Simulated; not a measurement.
# How many bands does the GW gap of WO3 (P4/nmm) need?

Aim: see how the G0W0 gap of WO3 (P4/nmm) on LDA moves with empty bands and screening cutoff, and what each rung costs.

Main program and level: unnamed code; G0W0 on LDA, plane waves, PAW.

The database entry behind the starting cell lists a temperature of 1200 K, so it need not match the best structure at ambient conditions.

### Step 1. Starting point

Symmetry: P4/nmm, No. 129, tetragonal system. The conventional cell has a = 5.303 Å, b = 5.303 Å, c = 3.935 Å, α = 90.00°, β = 90.00°, γ = 90.00°. W has 6 O at 1.73 to 2.21 Å nearest. Nearest to O lie 2 W at 1.89 Å. Nearest to O lie 2 W at 1.73 to 2.21 Å. Farther neighbours and most contacts between anions are not listed.

Coordinates:

```cif
data_structure
_symmetry_space_group_name_H-M 'P4/nmm:1'
_symmetry_Int_Tables_number 129
_cell_length_a 5.3031
_cell_length_b 5.3031
_cell_length_c 3.9348
_cell_angle_alpha 90.000
_cell_angle_beta 90.000
_cell_angle_gamma 90.000
_cell_volume 110.66
loop_
_atom_site_label
_atom_site_type_symbol
_atom_site_symmetry_multiplicity
_atom_site_Wyckoff_symbol
_atom_site_fract_x
_atom_site_fract_y
_atom_site_fract_z
_atom_site_occupancy
W1 W 2 c 0.50000 0.00000 0.93360 1
O1 O 4 d 0.25000 0.75000 0.00000 1
O2 O 2 c 0.50000 0.00000 0.49400 1
```

The cell and positions come from the Crystallography Open Database and are kept as given unless a step says otherwise. Spin-orbit coupling is left out unless a step names it. The default PAW set here is soft_2. Its files were made with PBE.

### Step 2. 163 empty bands, screening to 75 eV

Now the one-shot GW correction: screening in the RPA, then the self-energy of the levels asked for.

The input, input.yaml:

```yaml
crystal:
  lattice:
    - [5.3031, 0.0, 0.0]
    - [0.0, 5.3031, 0.0]
    - [0.0, 0.0, 3.9348]
  atoms:
    - { symbol: W, position: [0.5, 0.0, 0.9336] }
    - { symbol: W, position: [0.0, 0.5, 0.0664] }
    - { symbol: O, position: [0.25, 0.75, 0.0] }
    - { symbol: O, position: [0.75, 0.75, 0.0] }
    - { symbol: O, position: [0.75, 0.25, 0.0] }
    - { symbol: O, position: [0.25, 0.25, 0.0] }
    - { symbol: O, position: [0.5, 0.0, 0.494] }
    - { symbol: O, position: [0.0, 0.5, 0.506] }
kpoints:
  mp_grid: { grid: [4, 4, 4] }
hamiltonian:
  xc: lda
scf:
  occupations: { method: fixed }
gw:
  n_empty_bands: 163
  ecut_chi: 75
  qp_bands: [v2, c2]
  qp_kpoints: band_edges
  screening: { model: contour_deformation }
```

The run is started by

```
dft run input.yaml --threads 3 --pin off --max-ram 64512MiB --backend cuda --events-out ev --progress --plain --runs-dir out --devices 1 --max-vram 24GiB  # rebuilt from the run's record
```

Numbers of over 12 decimals in the logs are rounded to 6 here.

The log of the run:

```text
GPUs: using 1 of 1 available (devices: 1).
Engine: dft, x86_64-unknown-linux-gnu
Pseudopotentials: kind: paw
Pseudopotential: W, paw, valence charge 14, recommended cutoff 420 eV (normal), W.paw
Pseudopotential: O, paw, valence charge 6, recommended cutoff 420 eV (normal), O.paw
Functional definition: SPW92
  exchange = slater_x
  correlation = pw_c
device memory: the entry about to start is reckoned to put 1.6 GiB on a device that reports 66.9 GiB free (of which the cap on the GPU budget leaves the run 24.0 GiB)
GPU FFT provider: cuFFT
GPU libraries: cuBLAS 13.8.1, cuFFT 12.4.0, cuSOLVER 12.3.2
Crystal: 8 atoms, lattice volume = 110.658 Å³
Basis set: ecut = 420 eV, 2141 PW (Γ)
Bands: 40, of which v1, the nominal top of the filled ones, is band 32 counted from 1 (31 counted from 0)
Symmetry: 16 space group operations
Space group: P4/nmm (ITA 129), of the structure as read, at distance tolerance 4.8e-5 Å
k-points: 18 of 64
Non-local potential: W, projectors of the file, l = 0: 3, l = 1: 2, l = 2: 2, l = 3: 1
Non-local potential: O, projectors of the file, l = 0: 2, l = 1: 2, l = 2: 1
PAW form: soft (Blöchl's): semilocal exchange-correlation on the pseudo side does not see the compensation charge
PAW frozen core: W, regenerated for the run's functional, and the local potential with it (the file was generated under x = pbe(κ = 0.804, μ = 0.219515), c = pbe(β = 0.066725))
PAW frozen core: O, regenerated for the run's functional, and the local potential with it (the file was generated under x = pbe(κ = 0.804, μ = 0.219515), c = pbe(β = 0.066725))
PAW one-centre angular grid: W, 590 points (default); XC on 64 Gauss nodes
PAW one-centre angular grid: O, 110 points (default); XC on 64 Gauss nodes
Initial density: superposition of atomic densities (neutral atoms: chi_scale 0, normalization atom), corrected by the library's trained network
Initial wavefunctions: pseudopotential atomic-orbital guess
GPU buffer pool allocated for 34992 grid points (all kernels)
GPU transforms: local potential and band sums: pruned to the plane-wave sphere, on 36×36×27
Functional: x = slater, c = lda
SCF iter   1: F=—  HF=-23593.489185 eV  |F-HF|=—  |Δ(HF+E_count)|=         —  Δρ=1.90e-2  dr2=3.90e-1  ethr=1.77e-3  ⟨swp⟩=4.8  Hψ=2593  notcnv=0  defer=98
preconditioner: auto → Resta (q_TF=auto, 2.490 Å⁻¹)  ε∞=5.7  [insulator: Δε(μ)=0.213 eV  Ē_g=11.304 eV  n_scr=30 (ndim 8)  ℏωp=24.5 eV  f_vac=0.199  ε∞_Penn≈5.7]
SCF iter   2: F=—  HF=-23593.414147 eV  |F-HF|=—  |Δ(HF+E_count)|=   7.50e-2  Δρ=7.14e-3  dr2=4.18e-2  ethr=6.09e-4  ⟨swp⟩=2.0  Hψ=1221  notcnv=0  defer=101
SCF iter   3: F=—  HF=-23593.405369 eV  |F-HF|=—  |Δ(HF+E_count)|=   8.78e-3  Δρ=2.26e-3  dr2=3.57e-3  ethr=6.53e-5  ⟨swp⟩=2.0  Hψ=1051  notcnv=0  defer=105
SCF iter   4: F=—  HF=-23593.404563 eV  |F-HF|=—  |Δ(HF+E_count)|=   8.06e-4  Δρ=1.02e-3  dr2=1.08e-3  ethr=5.58e-6  ⟨swp⟩=2.4  Hψ=1188  notcnv=0  defer=105
SCF iter   5: F=—  HF=-23593.404366 eV  |F-HF|=—  |Δ(HF+E_count)|=   1.98e-4  Δρ=2.24e-4  dr2=6.63e-5  ethr=1.69e-6  ⟨swp⟩=2.1  Hψ=1071  notcnv=0  defer=85
SCF iter   6: F=—  HF=-23593.404391 eV  |F-HF|=—  |Δ(HF+E_count)|=   2.52e-5  Δρ=8.48e-5  dr2=1.41e-5  ethr=1.04e-7  ⟨swp⟩=2.9  Hψ=1333  notcnv=0  defer=36
SCF iter   7: F=—  HF=-23593.404394 eV  |F-HF|=—  |Δ(HF+E_count)|=   2.51e-6  Δρ=3.03e-5  dr2=1.65e-6  ethr=2.21e-8  ⟨swp⟩=2.2  Hψ=871  notcnv=0  defer=36
SCF iter   8: F=-23593.404395 eV  HF=-23593.404395 eV  |F-HF|=4.51e-8  |Δ(HF+E_count)|=   1.31e-6  Δρ=5.96e-6  dr2=4.17e-8  ethr=1.56e-10  ⟨swp⟩=9.3  Hψ=2854  notcnv=0
SCF 1 converged in 8 iterations: F = -23593.404395 eV  dr2 = 4.17e-8
  greatest PAW one-centre occupation: 1.000 electrons in one spin orbital (limit 2), on the W atom at site 1 (counted from 0), in its partial waves of l = 0
device memory: the entry about to start is reckoned to put 2.0 GiB on a device that reports 66.9 GiB free (of which the cap on the GPU budget leaves the run 24.0 GiB)
NSCF: frozen V_eff on 18 k-points
the band table was solved once the SCF had ended and its energy, with any forces and stress, was formed, with the checks that follow a solve (2672 applications of the Hamiltonian). They found nothing against the state; the energy, forces and stress were not computed again (output.eigenvalues in the input reference)
device memory: the entry about to start is reckoned to put 4.0 GiB on a device that reports 66.5 GiB free (of which the cap on the GPU budget leaves the run 24.0 GiB)
NSCF: frozen V_eff on 18 k-points
G₀W₀ screening: q 1/18
[... further progress lines ...]
SCF converged after 8 iterations
Free energy (F): -23593.404395 eV
Harris-Foulkes:  -23593.404395 eV  (|F-HF|=4.51e-8)
Internal energy: -23593.404395 eV  (E = F + TS)
E sigma→0 (E₀):  -23593.404395 eV
Fermi energy:    5.828319 eV
--- Per-component energies (eV) ---
  E_band       = -721.004473
  E_kinetic    = 1935.398324
  E_local      = -5477.029125  (includes V_loc(G=0)·N_el)
  E_nonlocal   = 306.880049
  E_hartree    = 2009.563170
  E_xc         = -957.203764
  E_vxc        = -1026.755866  (∫ρ·V_xc dr)
  E_paw        = -17500.461813  (= ΣΔE_a)
  E_vpaw       = -478.638559  (= ΣTr[D̂ρ^β])
  E_aug_tail   = 0.015078  (compensation charges beyond the density's cutoff)
  E_ewald      = -3911.714148
  E_core_change = 1.147835  (= ΣΔE_core)
  E_smearing   = -0.000000  (= −TS)
  E_closure    = 0.000000  (closes the sum)
  Σ components = -23593.404395   (vs F -23593.404395, Δ=0.00e0)
--- Band table (eV; the first three rows and the last of 18) ---
  k-point 0: bands = [... 28 lower, 4.5814, 4.6645, 4.6645, 5.8208, 6.3448, 7.3671, 7.3671, 10.7594, ... 4 higher]
  k-point 1: bands = [... 28 lower, 4.6465, 4.8331, 4.8331, 5.8251, 6.3518, 8.5945, 8.5945, 11.0510, ... 4 higher]
  k-point 2: bands = [... 28 lower, 4.6568, 5.4699, 5.4699, 5.8283, 6.3579, 9.7023, 9.7023, 11.2276, ... 4 higher]
  k-point 17: bands = [... 28 lower, 3.9565, 3.9565, 5.4428, 5.4428, 9.7279, 9.7279, 9.8790, 9.8790, ... 4 higher]
--- G₀W₀: contour deformation, 8 samples at zero and on the imaginary axis and 1 off it, 64 q-points, 163 empty bands' worth ---
  eigenvalues of the whole cell's RPA ε∞ on this k-mesh (on a slab, of 1 + 4πα/V) = 4.7263, 9.3092, 9.3092; static W/v taken at q = 0 is 0.138806
  bands read: the sum over 195 bands ends inside a degenerate multiplet in 11 slots, whose members it reads at an even weight; the widest, k=1: bands 195 to 196 (counted from 1) at 1/2 each
  gw.qp_kpoints: band_edges: 11 of 18 stored k-points solved, in 1 pass; an edge of the gap read off the rows below is read off those points alone
    valence top: of the k-points left out ik 10 came nearest to being solved in a further pass, in band 32 (counted from 1, as in the quasiparticle table): it holds the edge there only if its correction is more favourable than any solved in that band by at least 0.652 eV; those differ by 0.107 eV
    conduction bottom: of the k-points left out ik 12 came nearest to being solved in a further pass, in band 33 (counted from 1, as in the quasiparticle table): it holds the edge there only if its correction is more favourable than any solved in that band by at least 1.685 eV; those differ by 0.237 eV
    ik  band        ε_KS         Σx   Σc(E_QP)       V_xc       Z   E_QP_lin       E_QP  E_QP is
     0    31      4.6645   -25.8222     4.6892   -21.2424  0.6999     4.7734     4.7738  root
     0    32      5.8208   -26.3442     4.8597   -21.6371  0.7044     5.9728     5.9734  root
     0    33      6.3448   -15.5032    -3.8809   -20.5007  0.7779     7.4972     7.4614  root
     0    34      7.3671   -15.5329    -3.8131   -20.5665  0.7676     8.6363     8.5875  root
     1    31      4.8331   -25.5409     4.8336   -20.7294  0.6980     4.8552     4.8552  root
     1    32      5.8251   -26.3592     4.8658   -21.6459  0.7044     5.9771     5.9776  root
     1    33      6.3518   -15.4867    -3.8894   -20.4930  0.7778     7.5047     7.4688  root
     1    34      8.5945   -16.5338    -3.9737   -21.7934  0.7485     9.9448     9.8803  root
     2    31      5.4699   -26.2379     4.8031   -21.5132  0.7060     5.5482     5.5485  root
     2    32      5.8283   -26.3729     4.8697   -21.6570  0.7044     5.9816     5.9822  root
     2    33      6.3579   -15.4639    -3.8967   -20.4773  0.7778     7.5105     7.4746  root
     2    34      9.7023   -17.2309    -4.3970   -22.9813  0.7267    11.1416    11.0557  root
     3    31      4.6474   -25.3867     4.7932   -20.6730  0.6904     4.7268     4.7270  root
     3    32      5.5433   -26.0667     4.8600   -21.3324  0.7017     5.6684     5.6689  root
     3    33      7.5556   -16.4889    -3.6040   -21.2247  0.7559     8.7293     8.6874  root
     3    34      7.8807   -15.9378    -3.8248   -20.9954  0.7605     9.1665     9.1135  root
     4    31      4.8597   -25.5771     4.8251   -20.7918  0.6978     4.8995     4.8995  root
     4    32      5.5502   -26.0945     4.8725   -21.3480  0.7016     5.6758     5.6762  root
     4    33      7.5500   -16.4296    -3.6225   -21.1840  0.7563     8.7238     8.6819  root
     4    34      8.8439   -16.2728    -4.1518   -21.7096  0.7470    10.1960    10.1290  root
     5    31      5.3993   -26.1778     4.8146   -21.4355  0.7053     5.4716     5.4717  root
     5    32      5.5511   -26.1026     4.8836   -21.3442  0.7015     5.6758     5.6762  root
     5    33      7.5522   -16.4094    -3.6287   -21.1695  0.7563     8.7256     8.6836  root
     5    34      9.8410   -16.9260    -4.5505   -22.8188  0.7263    11.2689    11.1832  root
[...]
15    31      4.3535   -26.0685     4.8975   -21.2175  0.6987     4.4000     4.4002  root
    15    32      4.3535   -26.0685     4.8975   -21.2175  0.6987     4.4000     4.4002  root
    15    33      7.5159   -15.7079    -3.8255   -20.7682  0.7645     8.8018     8.7506  root
    15    34      7.5159   -15.7079    -3.8255   -20.7682  0.7645     8.8018     8.7506  root
    17    31      5.4428   -26.2231     4.8249   -21.4671  0.7057     5.5116     5.5118  root
    17    32      5.4428   -26.2231     4.8249   -21.4671  0.7057     5.5116     5.5118  root
    17    33      9.7279   -17.1731    -4.4307   -22.9577  0.7267    11.1689    11.0818  root
    17    34      9.7279   -17.1731    -4.4307   -22.9577  0.7267    11.1689    11.0818  root
```

Elapsed: 11 s, on 1 × NVIDIA H100 80GB HBM3 (shared by 3 runs) with 3 threads of AMD EPYC 7R13 (Zen 3), shared host; peak memory 1.3 GiB; 20 s of CPU time.

Numbers from this step:

```
bands summed                                 : 195
RPA ε∞ on this mesh (eigenvalues)            : 4.726, 9.309, 9.309
plane waves in the screening matrix          : 161
q-points in the mesh                         : 64
G0W0 gap on the mesh                         : 1.479 eV
k of the valence top                         : 0, 0, -0.5
k of the conduction bottom                   : 0, 0, 0
starting gap on the mesh                     : 0.5165 eV
Z at the valence top                         : 0.7044
Z at the conduction bottom                   : 0.7779
least direct G0W0 gap on the computed points : 1.488 eV
```

The gap on the mesh goes from 0.52 eV to 1.48 eV, a correction of +0.96 eV. Between the two edge states, bare exchange in place of the xc potential would open the gap by 9.71 eV, and correlation takes back 8.75 eV.

### Step 3. 461 empty bands, screening to 150 eV

Bands and screening cutoff are moved together, since each hides the error of the other.

input.yaml, as its differences from that of step 2:

```diff
@@ -21,4 +21,4 @@
 gw:
-  n_empty_bands: 163
-  ecut_chi: 75
+  n_empty_bands: 461
+  ecut_chi: 150
   qp_bands: [v2, c2]
```

The log of the run:

```text
GPUs: using 1 of 1 available (devices: 1).
[...]
GPU FFT provider: cuFFT
GPU libraries: cuBLAS 13.8.1, cuFFT 12.4.0, cuSOLVER 12.3.2
Crystal: 8 atoms, lattice volume = 110.658 Å³
Basis set: ecut = 420 eV, 2141 PW (Γ)
Bands: 40, of which v1, the nominal top of the filled ones, is band 32 counted from 1 (31 counted from 0)
Symmetry: 16 space group operations
[...]
k-points: 18 of 64
[...]
GPU buffer pool allocated for 34992 grid points (all kernels)
[...]
SCF iter   1: F=—  HF=-23593.489185 eV  |F-HF|=—  |Δ(HF+E_count)|=         —  Δρ=1.90e-2  dr2=3.90e-1  ethr=1.77e-3  ⟨swp⟩=4.8  Hψ=2593  notcnv=0  defer=98
[...]
SCF iter   8: F=-23593.404395 eV  HF=-23593.404395 eV  |F-HF|=4.51e-8  |Δ(HF+E_count)|=   1.31e-6  Δρ=5.96e-6  dr2=4.17e-8  ethr=1.56e-10  ⟨swp⟩=9.3  Hψ=2854  notcnv=0
SCF 1 converged in 8 iterations: F = -23593.404395 eV  dr2 = 4.17e-8
[...]
NSCF: frozen V_eff on 18 k-points
[...]
G₀W₀ screening: q 1/18
[... further progress lines ...]
SCF converged after 8 iterations
Free energy (F): -23593.404395 eV
[...]
Internal energy: -23593.404395 eV  (E = F + TS)
E sigma→0 (E₀):  -23593.404395 eV
Fermi energy:    5.828319 eV
[...]
--- Band table (eV; the first three rows and the last of 18) ---
  k-point 0: bands = [... 28 lower, 4.5814, 4.6645, 4.6645, 5.8208, 6.3448, 7.3671, 7.3671, 10.7594, ... 4 higher]
  k-point 1: bands = [... 28 lower, 4.6465, 4.8331, 4.8331, 5.8251, 6.3518, 8.5945, 8.5945, 11.0510, ... 4 higher]
  k-point 2: bands = [... 28 lower, 4.6568, 5.4699, 5.4699, 5.8283, 6.3579, 9.7023, 9.7023, 11.2276, ... 4 higher]
  k-point 17: bands = [... 28 lower, 3.9565, 3.9565, 5.4428, 5.4428, 9.7279, 9.7279, 9.8790, 9.8790, ... 4 higher]
[...]
0    31      4.6645   -25.8222     4.3773   -21.2424  0.6910     4.4604     4.4620  root
     0    32      5.8208   -26.3442     4.5340   -21.6371  0.6952     5.6469     5.6477  root
     0    33      6.3448   -15.5032    -4.1869   -20.5007  0.7728     7.1711     7.1554  root
     0    34      7.3671   -15.5329    -4.1002   -20.5665  0.7624     8.3243     8.3005  root
     1    31      4.8331   -25.5409     4.5416   -20.7294  0.6907     4.5609     4.5632  root
     1    32      5.8251   -26.3592     4.5400   -21.6459  0.6952     5.6510     5.6518  root
     1    33      6.3518   -15.4867    -4.1952   -20.4930  0.7728     7.1787     7.1629  root
     1    34      8.5945   -16.5338    -4.2865   -21.7934  0.7423     9.5981     9.5675  root
[...]
17    31      5.4428   -26.2231     4.5029   -21.4671  0.6984     5.1878     5.1897  root
    17    32      5.4428   -26.2231     4.5029   -21.4671  0.6984     5.1878     5.1897  root
    17    33      9.7279   -17.1731    -4.7601   -22.9577  0.7197    10.7949    10.7524  root
    17    34      9.7279   -17.1731    -4.7601   -22.9577  0.7197    10.7949    10.7524  root
```

Run time: 22 s. Hardware: 1 × NVIDIA H100 80GB HBM3 (shared by 3 runs) with 3 threads; peak memory 2.1 GiB; 38 s of CPU time.

Numbers from this step:

* bands summed: 493
* RPA ε∞ on this mesh (eigenvalues): 4.659, 9.237, 9.237
* plane waves in the screening matrix: 479
* q-points in the mesh: 64
* G0W0 gap on the mesh: 1.499 eV
* k of the valence top: 0, 0, -0.5
* k of the conduction bottom: 0, 0, 0
* starting gap on the mesh: 0.5165 eV
* Z at the valence top: 0.6952
* Z at the conduction bottom: 0.7728
* least direct G0W0 gap on the computed points: 1.508 eV

Against the run with 4×4×4 mesh, 163 empty bands, screening to 75 eV, the gap moves by +0.02 eV.

### Step 4. 993 empty bands, screening to 250 eV

input.yaml, as its differences from that of step 3:

```diff
@@ -21,4 +21,4 @@
 gw:
-  n_empty_bands: 461
-  ecut_chi: 150
+  n_empty_bands: 993
+  ecut_chi: 250.0
   qp_bands: [v2, c2]
```

The log of the run:

```text
GPUs: using 1 of 1 available (devices: 1).
[...]
GPU FFT provider: cuFFT
GPU libraries: cuBLAS 13.8.1, cuFFT 12.4.0, cuSOLVER 12.3.2
Crystal: 8 atoms, lattice volume = 110.658 Å³
Basis set: ecut = 420 eV, 2141 PW (Γ)
Bands: 40, of which v1, the nominal top of the filled ones, is band 32 counted from 1 (31 counted from 0)
Symmetry: 16 space group operations
[...]
k-points: 18 of 64
[...]
1    34      8.5945   -16.5338    -4.4483   -21.7934  0.7401     9.4250     9.4057  root
[...]
17    31      5.4428   -26.2231     4.2954   -21.4671  0.6945     4.9755     4.9822  root
    17    32      5.4428   -26.2231     4.2954   -21.4671  0.6945     4.9755     4.9822  root
    17    33      9.7279   -17.1731    -4.9329   -22.9577  0.7174    10.6068    10.5795  root
    17    34      9.7279   -17.1731    -4.9329   -22.9577  0.7174    10.6068    10.5795  root
[key lines of the parts left out:]
SCF converged after 8 iterations
Free energy (F): -23593.404395 eV
Fermi energy:    5.828319 eV
```

The job ended after 86 s (1 × NVIDIA H100 80GB HBM3 (shared by 3 runs) with 3 threads; peak memory 4.7 GiB; 2.8 min of CPU time).

This step gave:

* bands summed: 1025
* RPA ε∞ on this mesh (eigenvalues): 4.645, 9.225, 9.225
* plane waves in the screening matrix: 979
* G0W0 gap on the mesh: 1.571 eV
* k of the valence top: 0, 0, -0.5
* k of the conduction bottom: 0, 0, 0
* starting gap on the mesh: 0.5165 eV
* least direct G0W0 gap on the computed points: 1.579 eV

Against the run with 4×4×4 mesh, 461 empty bands, screening to 150 eV, the gap moves by +0.07 eV.

(Continued in part 2 of 2.)

[Paths, hosts, dates, memory and timing lines, banners, echoed tables and standing remarks are left out of the program output.]

[Logs are printed without paths, hosts, clocks, repeated set-up lines and the standing remarks that a program may print on its own settings, such as how far it seeks lower states.]

[Runs of the session that timed out or met a known fault of the program may be left out.]

[Cells called generated may have been cut or substituted from an entry of the Crystallography Open Database or the Materials Project.]

[Hosts, paths, dates, database ids (printed as entryN), source tags and the programs' standing remarks are cut or masked in the printed files.]
